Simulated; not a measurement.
# Ge_Si in Si3N4 (P6_3/m), charge −1

Wanted: the geometry of Ge_Si at charge −1 in Si3N4 (P6_3/m), and the states that it brings. We take a cell of 126 host atoms with 1 Si taken out and 1 Ge put in.

Program: an electronic-structure code. Level of theory: plane-wave PAW DFT, PBEsol; relaxation and single points of a defect supercell at fixed charge in a uniform background. Results are calculated unless marked as measured.

### 1. The starting structure

The cell holds 126 atoms: 53 Si, 72 N and 1 Ge. Its edges and angles: a = 13.206 Å, b = 13.206 Å, c = 8.731 Å, α = 90.0°, β = 90.0°, γ = 120.0°. It derives from Si3N4 (space group P6_3/m). Nearest the centre at fractional (0.353, 0.473, 0.583): Ge44 at 0.00 Å, N62 at 1.73 Å, N113 at 1.74 Å, N71 at 1.74 Å, N67 at 1.74 Å, Si86 at 2.91 Å, Si2 at 2.91 Å, Si56 at 3.00 Å. The cell carries charge −1.

Known beforehand: the electronic dielectric constant, (4.29, 4.29, 4.37), and the static one, (8.29, 8.29, 8.25), from a response run on this crystal (DFPT, PBEsol) at that run's own cell.

The cell's shortest repeat is 8.7 Å.

Spin is on, and the cell's moment is fixed at 1 μB.

### 2. Geometry, PBEsol

Each atom starts 0.05 Å or so off its site in a random direction: a symmetric start keeps its symmetry, and would miss off-centre moves and Jahn–Teller distortions. Forces are taken at one point at (¼, ¼, ¼). The cell holds 1 electron more than the neutral one, with a uniform background that keeps it neutral on the whole. The electron count is odd, so at least one spin is unpaired; this run locks the moment at 1 μB.

File qm1_M1.relax/input.yaml:

```yaml
crystal:
  lattice:
    - [11.43668588, 6.60297367, 0.0]
    - [-11.43668588, 6.60297367, 0.0]
    - [0.0, 0.0, 2.91025578]
  atoms:
    - { symbol: Si, position: [0.01950046, 0.80655545, 0.75] }
    - { symbol: Si, position: [0.3528338, 0.47322211, 0.75] }
    - { symbol: Si, position: [0.68616713, 0.13988878, 0.75] }
    - { symbol: Si, position: [0.21294502, 0.01950046, 0.25] }
    - { symbol: Si, position: [0.54627835, 0.68616713, 0.25] }
    - { symbol: Si, position: [0.87961168, 0.3528338, 0.25] }
    - { symbol: Si, position: [0.13988878, 0.45372165, 0.25] }
    - { symbol: Si, position: [0.47322211, 0.12038832, 0.25] }
    - { symbol: Si, position: [0.80655545, 0.78705498, 0.25] }
    - { symbol: Si, position: [0.19344455, 0.21294502, 0.75] }
    - { symbol: Si, position: [0.52677789, 0.87961168, 0.75] }
    - { symbol: Si, position: [0.86011122, 0.54627835, 0.75] }
    - { symbol: Si, position: [0.12038832, 0.6471662, 0.75] }
    - { symbol: Si, position: [0.45372165, 0.31383287, 0.75] }
    - { symbol: Si, position: [0.78705498, 0.98049954, 0.75] }
    - { symbol: Si, position: [0.31383287, 0.86011122, 0.25] }
    - { symbol: Si, position: [0.6471662, 0.52677789, 0.25] }
    - { symbol: Si, position: [0.98049954, 0.19344455, 0.25] }
    - { symbol: "N", position: [0.0, 0.66666667, 0.75] }
    - { symbol: "N", position: [0.33333333, 0.33333333, 0.75] }
    - { symbol: "N", position: [0.66666667, 0.0, 0.75] }
    - { symbol: "N", position: [0.0, 0.33333333, 0.25] }
    - { symbol: "N", position: [0.33333333, 0.0, 0.25] }
    - { symbol: "N", position: [0.66666667, 0.66666667, 0.25] }
    - { symbol: "N", position: [0.21345843, 0.45653274, 0.75] }
    - { symbol: "N", position: [0.54679176, 0.12319941, 0.75] }
    - { symbol: "N", position: [0.8801251, 0.78986608, 0.75] }
    - { symbol: "N", position: [0.09025902, 0.8801251, 0.25] }
    - { symbol: "N", position: [0.42359235, 0.54679176, 0.25] }
    - { symbol: "N", position: [0.75692569, 0.21345843, 0.25] }
    - { symbol: "N", position: [0.12319941, 0.57640765, 0.25] }
    - { symbol: "N", position: [0.45653274, 0.24307431, 0.25] }
    - { symbol: "N", position: [0.78986608, 0.90974098, 0.25] }
    - { symbol: "N", position: [0.21013392, 0.09025902, 0.75] }
    - { symbol: "N", position: [0.54346726, 0.75692569, 0.75] }
    - { symbol: "N", position: [0.87680059, 0.42359235, 0.75] }
    - { symbol: "N", position: [0.1198749, 0.21013392, 0.25] }
    - { symbol: "N", position: [0.45320824, 0.87680059, 0.25] }
    - { symbol: "N", position: [0.78654157, 0.54346726, 0.25] }
    - { symbol: "N", position: [0.24307431, 0.78654157, 0.75] }
    - { symbol: "N", position: [0.57640765, 0.45320824, 0.75] }
    - { symbol: "N", position: [0.90974098, 0.1198749, 0.75] }
  supercell: [1, 1, 3]
  defects: [{ substitution: { at: 43, symbol: Ge } }]
total_charge: -1
basis:
  ecutwfc: 420
  xc_grid: 2
hamiltonian:
  xc: pbesol
  pseudopotentials: { kind: paw, paw: { folder: soft_1 }, xc_functional: pbe }
kpoints:
  mp_grid: { grid: [1, 1, 1], shift: [0.25, 0.25, 0.25] }
magnetization:
  spin_polarized: true
  initial_magnetization: 1
  spin_locking: { lock_magnetization: hard }
scf:
  occupations: { method: fixed }
  max_iter: 80
output:
  forces: true
  charged_corrections: { epsilon: [4.29, 4.29, 4.37], static_epsilon: [8.29, 8.29, 8.25] }
relax:
  f_tol: 0.02
  max_steps: 80
  random_displacement: { amplitude: 0.05, seed: 550 }
checkpoint:
  write: "../qm1_M1.relax.run"
  compress: false
  write_wavefunctions: true
  write_every: 100000
```

On the command line:

```bash
$ dft run input.yaml --threads 8 --pin off --max-ram 22609MiB --backend cpu --events-out ev --progress --plain --runs-dir out
```

Numbers of over 12 decimals in the logs are rounded to 6 here.

The program printed:

```text
[... repeated set-up lines and file paths are left out, and long positions are rounded to six places ...]
Engine: dft, aarch64-unknown-linux-gnu
Pseudopotentials: kind: paw
Pseudopotential: Si, paw, valence charge 4, recommended cutoff 420 eV (normal), soft_1/Si.paw
Pseudopotential: N, paw, valence charge 5, recommended cutoff 420 eV (normal), soft_1/N.paw
Pseudopotential: Ge, paw, valence charge 14, recommended cutoff 420 eV (normal), soft_1/Ge.paw
Functional definition: PBEsol
  exchange = pbesol_x
  correlation = pbesol_c
Crystal: 126 atoms, lattice volume = 1318.628 Å³
Basis set: ecut = 420 eV, 25805 PW (Γ), exchange–correlation on 180×180×120 points (8 copies of the dense FFT grid, shifted against one another)
Bands: 420, of which v1, the nominal top of the filled ones, is band 294 counted from 1 (293 counted from 0)
Symmetry: 1 space group operations
k-points: 1
Non-local potential: Si, projectors of the file, l = 0: 2, l = 1: 2, l = 2: 1
Non-local potential: N, projectors of the file, l = 0: 2, l = 1: 2, l = 2: 1
Non-local potential: Ge, projectors of the file, l = 0: 2, l = 1: 2, l = 2: 3, l = 3: 1
PAW form: soft (Blöchl's): semilocal exchange-correlation on the pseudo side does not see the compensation charge
PAW frozen core: Si, regenerated for the run's functional, and the local potential with it (the file was generated under x = pbe(κ = 0.804, μ = 0.219515), c = pbe(β = 0.066725))
PAW frozen core: N, regenerated for the run's functional, and the local potential with it (the file was generated under x = pbe(κ = 0.804, μ = 0.219515), c = pbe(β = 0.066725))
PAW frozen core: Ge, regenerated for the run's functional, and the local potential with it (the file was generated under x = pbe(κ = 0.804, μ = 0.219515), c = pbe(β = 0.066725))
PAW one-centre angular grid: Si, 110 points (default); XC on 64 Gauss nodes
PAW one-centre angular grid: N, 110 points (default); XC on 64 Gauss nodes
PAW one-centre angular grid: Ge, 590 points (default); XC on 64 Gauss nodes
Initial density: superposition of atomic densities (chi_scale 0.1, normalization cell, long waves kept (reshape's long-wave potential 0.17 eV rms))
Starting moments: Σ|m| = 1 μB on 126 of 126 sites
Initial wavefunctions: pseudopotential atomic-orbital guess
Functional: x = pbesol(κ = 0.804, μ = 0.123457), c = pbesol(β = 0.046)
SCF iter   1: F=—  HF=-64669.264395 eV  |F-HF|=—  |Δ(HF+E_count)|=         —  Δρ=7.32e-2 (↑7.28e-2 ↓7.32e-2)  dr2=2.96e2  dr2_m=2.29e-2  M=1.000 μB ∫|m|=1.019 μB  β_m=0.30  ethr=3.10e-3  ⟨swp⟩=7.0  Hψ=3322  notcnv=0  defer=242
preconditioner: auto → Resta (q_TF=auto, 2.384 Å⁻¹)  ε∞=3.6  [insulator: Δε(μ)=0.125 eV  Ē_g=15.354 eV  n_scr=282 (ndim 8)  ℏωp=24.6 eV  f_vac=0.011  ε∞_Penn≈3.6]
spin=Collinear: Resta preconditioning applied to the charge; magnetization (m = ρ↑ − ρ↓) channel mixes plain (no charge-response kernel on spin).
SCF iter   2: F=—  HF=-64598.153222 eV  |F-HF|=—  |Δ(HF+E_count)|=    7.11e1  Δρ=3.76e-2 (↑3.71e-2 ↓3.76e-2)  dr2=7.44e1  dr2_m=6.22e-3  M=1.000 μB ∫|m|=1.005 μB  β_m=0.44  ethr=3.10e-3  ⟨swp⟩=3.0  Hψ=1447  notcnv=0  defer=246
SCF iter   3: F=—  HF=-64577.119956 eV  |F-HF|=—  |Δ(HF+E_count)|=    2.10e1  Δρ=1.38e-2 (↑1.38e-2 ↓1.38e-2)  dr2=5.30e0  dr2_m=3.47e-3  M=1.000 μB ∫|m|=1.314 μB  β_m=0.69  ethr=3.10e-3  ⟨swp⟩=3.0  Hψ=1310  notcnv=0  defer=245
SCF iter   4: F=—  HF=-64576.277502 eV  |F-HF|=—  |Δ(HF+E_count)|=   8.42e-1  Δρ=2.41e-3 (↑2.41e-3 ↓2.22e-3)  dr2=3.25e-1  dr2_m=3.68e-3  M=1.000 μB ∫|m|=1.180 μB  β_m=0.63  ethr=9.03e-4  ⟨swp⟩=3.0  Hψ=1453  notcnv=0  defer=248
SCF iter   5: F=—  HF=-64576.247444 eV  |F-HF|=—  |Δ(HF+E_count)|=   3.01e-2  Δρ=8.53e-4 (↑7.86e-4 ↓8.53e-4)  dr2=3.89e-2  dr2_m=1.16e-3  M=1.000 μB ∫|m|=1.152 μB  β_m=0.79  ethr=5.54e-5  ⟨swp⟩=4.0  Hψ=1194  notcnv=0  defer=249
SCF iter   6: F=—  HF=-64576.267670 eV  |F-HF|=—  |Δ(HF+E_count)|=   2.02e-2  Δρ=3.52e-4 (↑3.52e-4 ↓3.28e-4)  dr2=8.26e-3  dr2_m=8.93e-5  M=1.000 μB ∫|m|=1.119 μB  β_m=0.86  ethr=6.63e-6  ⟨swp⟩=4.0  Hψ=1045  notcnv=0  defer=249
SCF iter   7: F=—  HF=-64576.273575 eV  |F-HF|=—  |Δ(HF+E_count)|=   5.91e-3  Δρ=1.48e-4 (↑1.48e-4 ↓1.21e-4)  dr2=1.35e-3  dr2_m=2.16e-5  M=1.000 μB ∫|m|=1.106 μB  β_m=0.87  ethr=1.41e-6  ⟨swp⟩=2.0  Hψ=1283  notcnv=0  defer=249
SCF iter   8: F=—  HF=-64576.274342 eV  |F-HF|=—  |Δ(HF+E_count)|=   7.67e-4  Δρ=8.11e-5 (↑8.11e-5 ↓6.56e-5)  dr2=4.66e-4  dr2_m=7.16e-6  M=1.000 μB ∫|m|=1.105 μB  β_m=0.81  ethr=2.30e-7  ⟨swp⟩=2.5  Hψ=1185  notcnv=0  defer=249
SCF iter   9: F=—  HF=-64576.274498 eV  |F-HF|=—  |Δ(HF+E_count)|=   1.56e-4  Δρ=2.40e-5 (↑2.40e-5 ↓1.88e-5)  dr2=4.14e-5  dr2_m=1.29e-6  M=1.000 μB ∫|m|=1.104 μB  β_m=0.89  ethr=7.95e-8  ⟨swp⟩=2.5  Hψ=1185  notcnv=0  defer=249
SCF iter  10: F=—  HF=-64576.274544 eV  |F-HF|=—  |Δ(HF+E_count)|=   4.60e-5  Δρ=1.19e-5 (↑1.19e-5 ↓1.06e-5)  dr2=1.05e-5  dr2_m=1.44e-7  M=1.000 μB ∫|m|=1.105 μB  β_m=0.79  ethr=1.70e-9  ⟨swp⟩=4.5  Hψ=2445  notcnv=0
SCF iter  11: F=-64576.274546 eV  HF=-64576.274546 eV  |F-HF|=5.72e-8  |Δ(HF+E_count)|=   1.52e-6  Δρ=3.02e-6 (↑3.02e-6 ↓2.85e-6)  dr2=4.54e-7  dr2_m=1.75e-8  M=1.000 μB ∫|m|=1.105 μB  ethr=1.70e-9  ⟨swp⟩=3.5  Hψ=2023  notcnv=0
SCF 1 converged in 11 iterations: F = -64576.274546 eV  dr2 = 4.54e-7
  greatest PAW one-centre occupation: 0.999 electrons in one spin orbital (limit 2), on the Ge atom at site 43 (counted from 0), in its partial waves of l = 2
relax step   1: F+E_penalty+E_count = -64576.27454597 eV  Δ(F+E_penalty+E_count) = +0.000e0 eV  max|allowed force component| = 4.237e0 eV/Å  Δτ_max = 0.0000 Å  (11 SCF iters, dr2 threshold 1.00e-5 eV, accepted)
[... the SCF cycles and remarks between the steps are left out from here to the last step ...]
relax step   2: F+E_penalty+E_count = -64579.43043016 eV  Δ(F+E_penalty+E_count) = -3.156e0 eV  max|allowed force component| = 2.234e0 eV/Å  Δτ_max = 0.0687 Å  (6 SCF iters, dr2 threshold 1.00e-4 eV, accepted)
relax step   3: F+E_penalty+E_count = -64581.16863177 eV  Δ(F+E_penalty+E_count) = -1.738e0 eV  max|allowed force component| = 4.706e-1 eV/Å  Δτ_max = 0.0628 Å  (6 SCF iters, dr2 threshold 1.00e-4 eV, accepted)
relax step   4: F+E_penalty+E_count = -64581.20135031 eV  Δ(F+E_penalty+E_count) = -3.272e-2 eV  max|allowed force component| = 4.050e-1 eV/Å  Δτ_max = 0.0722 Å  (7 SCF iters, dr2 threshold 1.38e-5 eV, accepted)
relax step   5: F+E_penalty+E_count = -64581.26097129 eV  Δ(F+E_penalty+E_count) = -5.962e-2 eV  max|allowed force component| = 1.862e-1 eV/Å  Δτ_max = 0.0433 Å  (6 SCF iters, dr2 threshold 1.03e-5 eV, accepted)
relax step   6: F+E_penalty+E_count = -64581.26818295 eV  Δ(F+E_penalty+E_count) = -7.212e-3 eV  max|allowed force component| = 2.932e-1 eV/Å  Δτ_max = 0.0723 Å  (7 SCF iters, dr2 threshold 7.32e-6 eV, accepted)
relax step   7: F+E_penalty+E_count = -64581.21492202 eV  Δ(F+E_penalty+E_count) = +5.326e-2 eV  max|allowed force component| = 4.773e-1 eV/Å  Δτ_max = 0.0997 Å  (7 SCF iters, dr2 threshold 1.82e-5 eV, rejected (line search))
relax step   8: F+E_penalty+E_count = -64581.28469881 eV  Δ(F+E_penalty+E_count) = -1.652e-2 eV  max|allowed force component| = 1.118e-1 eV/Å  Δτ_max = 0.0341 Å  (8 SCF iters, accepted)
relax step   9: F+E_penalty+E_count = -64581.28595592 eV  Δ(F+E_penalty+E_count) = -1.257e-3 eV  max|allowed force component| = 3.399e-2 eV/Å  Δτ_max = 0.0153 Å  (6 SCF iters, dr2 threshold 1.82e-6 eV, accepted)
relax step  10: F+E_penalty+E_count = -64581.28632507 eV  Δ(F+E_penalty+E_count) = -3.691e-4 eV  max|allowed force component| = 2.702e-2 eV/Å  Δτ_max = 0.0121 Å  (7 SCF iters, accepted)
SCF iter   1: F=—  HF=-64581.287369 eV  |F-HF|=—  |Δ(HF+E_count)|=         —  Δρ=2.01e-4 (↑1.98e-4 ↓2.01e-4)  dr2=1.38e-3  dr2_m=6.66e-5  M=1.000 μB ∫|m|=1.107 μB  β_m=0.30  ethr=2.24e-6  ⟨swp⟩=5.5  Hψ=1607  notcnv=0  defer=249
SCF iter   2: F=—  HF=-64581.287132 eV  |F-HF|=—  |Δ(HF+E_count)|=   2.37e-4  Δρ=1.44e-4 (↑1.41e-4 ↓1.44e-4)  dr2=6.92e-4  dr2_m=3.43e-5  M=1.000 μB ∫|m|=1.107 μB  β_m=0.65  ethr=2.35e-7  ⟨swp⟩=1.5  Hψ=861  notcnv=0  defer=249
SCF iter   3: F=—  HF=-64581.286959 eV  |F-HF|=—  |Δ(HF+E_count)|=   1.73e-4  Δρ=2.97e-5 (↑2.97e-5 ↓2.28e-5)  dr2=2.72e-5  dr2_m=5.71e-7  M=1.000 μB ∫|m|=1.108 μB  β_m=0.61  ethr=1.18e-7  ⟨swp⟩=2.0  Hψ=1185  notcnv=0  defer=243
SCF iter   4: F=—  HF=-64581.286467 eV  |F-HF|=—  |Δ(HF+E_count)|=   4.92e-4  Δρ=1.06e-5 (↑1.01e-5 ↓1.06e-5)  dr2=2.40e-6  dr2_m=9.29e-8  M=1.000 μB ∫|m|=1.108 μB  β_m=0.76  ethr=4.64e-9  ⟨swp⟩=2.5  Hψ=1158  notcnv=0  defer=243
SCF iter   5: F=—  HF=-64581.286467 eV  |F-HF|=—  |Δ(HF+E_count)|=   3.63e-7  Δρ=2.71e-6 (↑2.71e-6 ↓2.28e-6)  dr2=2.81e-7  dr2_m=9.49e-9  M=1.000 μB ∫|m|=1.108 μB  β_m=0.75  ethr=4.09e-10  ⟨swp⟩=2.0  Hψ=1157  notcnv=0  defer=243
SCF iter   6: F=-64581.286467 eV  HF=-64581.286467 eV  |F-HF|=1.39e-8  |Δ(HF+E_count)|=  3.13e-10  Δρ=1.04e-6 (↑9.11e-7 ↓1.04e-6)  dr2=4.10e-8  dr2_m=4.25e-10  M=1.000 μB ∫|m|=1.108 μB  ethr=1.70e-11  ⟨swp⟩=4.5  Hψ=2312  notcnv=0
SCF 11 converged in 6 iterations: F = -64581.286467 eV  dr2 = 4.10e-8
relax step  11: F+E_penalty+E_count = -64581.28646726 eV  Δ(F+E_penalty+E_count) = -1.422e-4 eV  max|allowed force component| = 1.357e-2 eV/Å  Δτ_max = 0.0068 Å  (6 SCF iters, accepted)
NSCF: frozen V_eff on 1 k-points
the band table was solved once a step of the walk had ended and its energy, with any forces and stress, was formed, with the checks that follow a solve (4440 applications of the Hamiltonian). They found nothing against the state; [...]
SCF converged after 6 iterations
Stability checked in part: among states of this total moment the steps that led to this state did not find it unstable. No probe was made; neither looks for a lower state of another moment (fixed_total_moment; see scf.lower_state_search)
Magnetization: 1.0000 μB (294.0000 up, 293.0000 down)
Absolute magnetization: 1.0651 μB (∫|ρ↑−ρ↓|, with the PAW one-centre terms)
Spin contamination: 0.0007 ħ² per cell (⟨S²⟩ above its minimum at these occupations)
Per-site moments (μB) at R_I (Å): [(0.000853546, 0.712441), (0.00295173, 0.696962), (0.000735676, 0.711640), [... 123 left out ...]
Free energy (F): -64581.286467 eV
Harris-Foulkes:  -64581.286467 eV  (|F-HF|=1.39e-8)
Internal energy: -64581.286467 eV  (E = F + TS)
E sigma→0 (E₀):  -64581.286467 eV
Fermi energy:    12.298899 (↑ 12.298899, ↓ 7.993402) eV
--- Per-component energies (eV) ---
  E_band       = 370.233877
  E_kinetic    = 12028.478032
  E_local      = -21031.640382  (includes V_loc(G=0)·N_el)
  E_nonlocal   = 3879.217547
  E_hartree    = 7776.641490
  E_xc         = -7402.656675
  E_vxc        = -8166.344075  (∫ρ·V_xc dr)
  E_paw        = -37273.358887  (= ΣΔE_a)
  E_vpaw       = -1892.826043  (= ΣTr[D̂ρ^β])
  E_aug_tail   = 0.064653  (compensation charges beyond the density's cutoff)
  E_ewald      = -22562.646015
  E_core_change = 4.613770  (= ΣΔE_core)
  E_smearing   = -0.000000  (= −TS)
  E_closure    = -0.000000  (closes the sum)
  E_deformation_potential = -16.329934  (in the stress; not in F)
  Σ components = -64581.286467   (vs F -64581.286467, Δ=0.00e0)
--- Forces (eV/Å), atoms counted from 1 ---
  atom   1  Si    -0.00122972     0.00194801     0.00034705
  atom   2  Si     0.00303047    -0.00542892    -0.00059860
  [... 41 atoms left out ...]
  atom  44  Ge     0.00074687    -0.00985690    -0.00098265
  [... 2 atoms left out ...]
  atom  47  Si     0.00046578     0.00403957     0.00152790
  [... 4 atoms left out ...]
  atom  52  Si     0.00228170    -0.00457135    -0.00276638
  [... 3 atoms left out ...]
  atom  56  Si     0.00391599    -0.00153551    -0.00696671
  [... 5 atoms left out ...]
  atom  62  N      0.00074261     0.00759714    -0.01357300
  [... 4 atoms left out ...]
  atom  67  N     -0.00441222    -0.00192378    -0.00837293
  [... 3 atoms left out ...]
  atom  71  N      0.00383719     0.00406438     0.00866631
  [... 14 atoms left out ...]
  atom  86  Si     0.00070732    -0.00074763     0.00282285
  [... 26 atoms left out ...]
  atom 113  N     -0.00314336     0.01138041     0.00162963
  [... 13 atoms left out ...]
  max |Σ_I F_I| component: 1.09e-5 eV/Å
--- Charged-cell corrections in eV (Makov–Payne, q = -1.000 e, ε = [8.290, 8.290, 8.250]) ---
  F (periodic)     = -64581.286467  (uncorrected; the corrections below are reported, never added to it)
  E_corr1          = +0.218289  (monopole, q²α_M/2ε̄L, of the cell on which ε is isotropic)
  F Makov-Payne    = -64581.068178  (F + E_corr1; no measured alignment; for a localised charge, not one spread in a band: unchecked)
  no potential alignment in this run, which stands beside a crystal: run the host's input off dft write-host-input, and read the two finished runs by dft place-levels (neither reads a slab, a wire or a sheet, whose cell leaves a vacuum)
--- Band table (eV) ---
  k-point 0 ↑: bands = ["-15.3454", "-15.3342", "-15.3136", "-15.2331", [... 412 left out ...] "17.2078", "17.2262", "17.2469", "17.2736"]
  k-point 0 ↓: bands = ["-15.2768", "-15.2665", "-15.2381", "-15.1586", [... 412 left out ...] "17.2207", "17.2411", "17.2570", "17.2877"]
--- Relaxed structure (11 steps of the walk, 10 accepted, 0 SCFs on fresh bases) ---
  F+E_penalty+E_count = -64581.28646726 eV   max|allowed force component| = 1.357e-2 eV/Å
  atoms:
    - { symbol: Si, position: [0.019756, 0.806521, 0.249156] }
    - { symbol: Si, position: [0.353206, 0.474863, 0.247191] }
    [... 41 atoms left out ...]
    - { symbol: Ge, position: [0.356337, 0.475662, 0.581855] }
    [... 2 atoms left out ...]
    - { symbol: Si, position: [0.551186, 0.689539, 0.411361] }
    [... 4 atoms left out ...]
    - { symbol: Si, position: [0.191650, 0.208966, 0.583757] }
    [... 3 atoms left out ...]
    - { symbol: Si, position: [0.454268, 0.311419, 0.583481] }
    [... 5 atoms left out ...]
    - { symbol: N, position: [0.331448, 0.322083, 0.584849] }
    [... 4 atoms left out ...]
    - { symbol: N, position: [0.202757, 0.454028, 0.583232] }
    [... 3 atoms left out ...]
    - { symbol: N, position: [0.435096, 0.552231, 0.398549] }
    [... 14 atoms left out ...]
    - { symbol: Si, position: [0.352855, 0.474671, 0.917982] }
    [... 26 atoms left out ...]
    - { symbol: N, position: [0.433383, 0.551495, 0.765090] }
    [... 13 atoms left out ...]
```

The job ended after 6.2 min (8 threads of Arm Neoverse V2, shared host; peak memory 5.7 GiB).

Relaxation path:

| step | energy less that of the first step (eV) | largest force component (eV/Å) |
| --- | --- | --- |
| 1 | 0.0000 | 4.2371 |
| 2 | -3.1559 | 2.2339 |
| 3 | -4.8941 | 0.4706 |
| 4 | -4.9268 | 0.4050 |
| 5 | -4.9864 | 0.1862 |
| 6 | -4.9936 | 0.2932 |
| 7 | -4.9404 | 0.4773 |
| 8 | -5.0102 | 0.1118 |
| 9 | -5.0114 | 0.0340 |
| 10 | -5.0118 | 0.0270 |
| 11 | -5.0119 | 0.0136 |

Relaxation step 7 was tried and not accepted.

The atoms that moved most (Å, from the sites as typed, ahead of the random displacement, the mean shift of all atoms taken out):

| atom | dx | dy | dz | length |
| --- | --- | --- | --- | --- |
| N71 | 0.070 | 0.111 | -0.156 | 0.204 |
| N113 | 0.059 | 0.094 | 0.134 | 0.174 |
| N62 | 0.108 | -0.088 | 0.015 | 0.140 |
| N67 | -0.093 | -0.089 | 0.001 | 0.128 |
| N35 | 0.000 | 0.078 | -0.024 | 0.082 |
| Si47 | 0.018 | 0.053 | -0.044 | 0.072 |
| N119 | 0.002 | 0.069 | 0.016 | 0.071 |
| N76 | 0.014 | -0.067 | 0.002 | 0.069 |

The largest force component ends at 0.0136 eV/Å, within the tolerance of 0.02 eV/Å. The energy fell by 5.01 eV, counted from the randomly displaced start.

Neighbours of Ge44 at the end:

| atom | distance (Å) |
| --- | --- |
| N62 | 1.886 |
| N113 | 1.892 |
| N71 | 1.901 |
| N67 | 1.902 |
| Si2 | 2.922 |
| Si86 | 2.935 |
| Si56 | 3.030 |
| N83 | 3.051 |
| Si52 | 3.078 |
| Si89 | 3.087 |
| Si47 | 3.090 |

(Part 1 of 2 ends here.)

[Logs are printed without paths, hosts, clocks, repeated set-up lines and the standing remarks that a program may print on its own settings, such as how far it seeks lower states.]

[Hosts, paths, dates, database ids (printed as entryN), source tags and the programs' standing remarks are cut or masked in the printed files.]

[A defect's name tells the site on which it was built; relaxed atoms can leave that site.]

[For some hosts the program warned that the k-mesh of the response run may be too coarse for force constants and the static dielectric constant; such warnings are not shown here.]
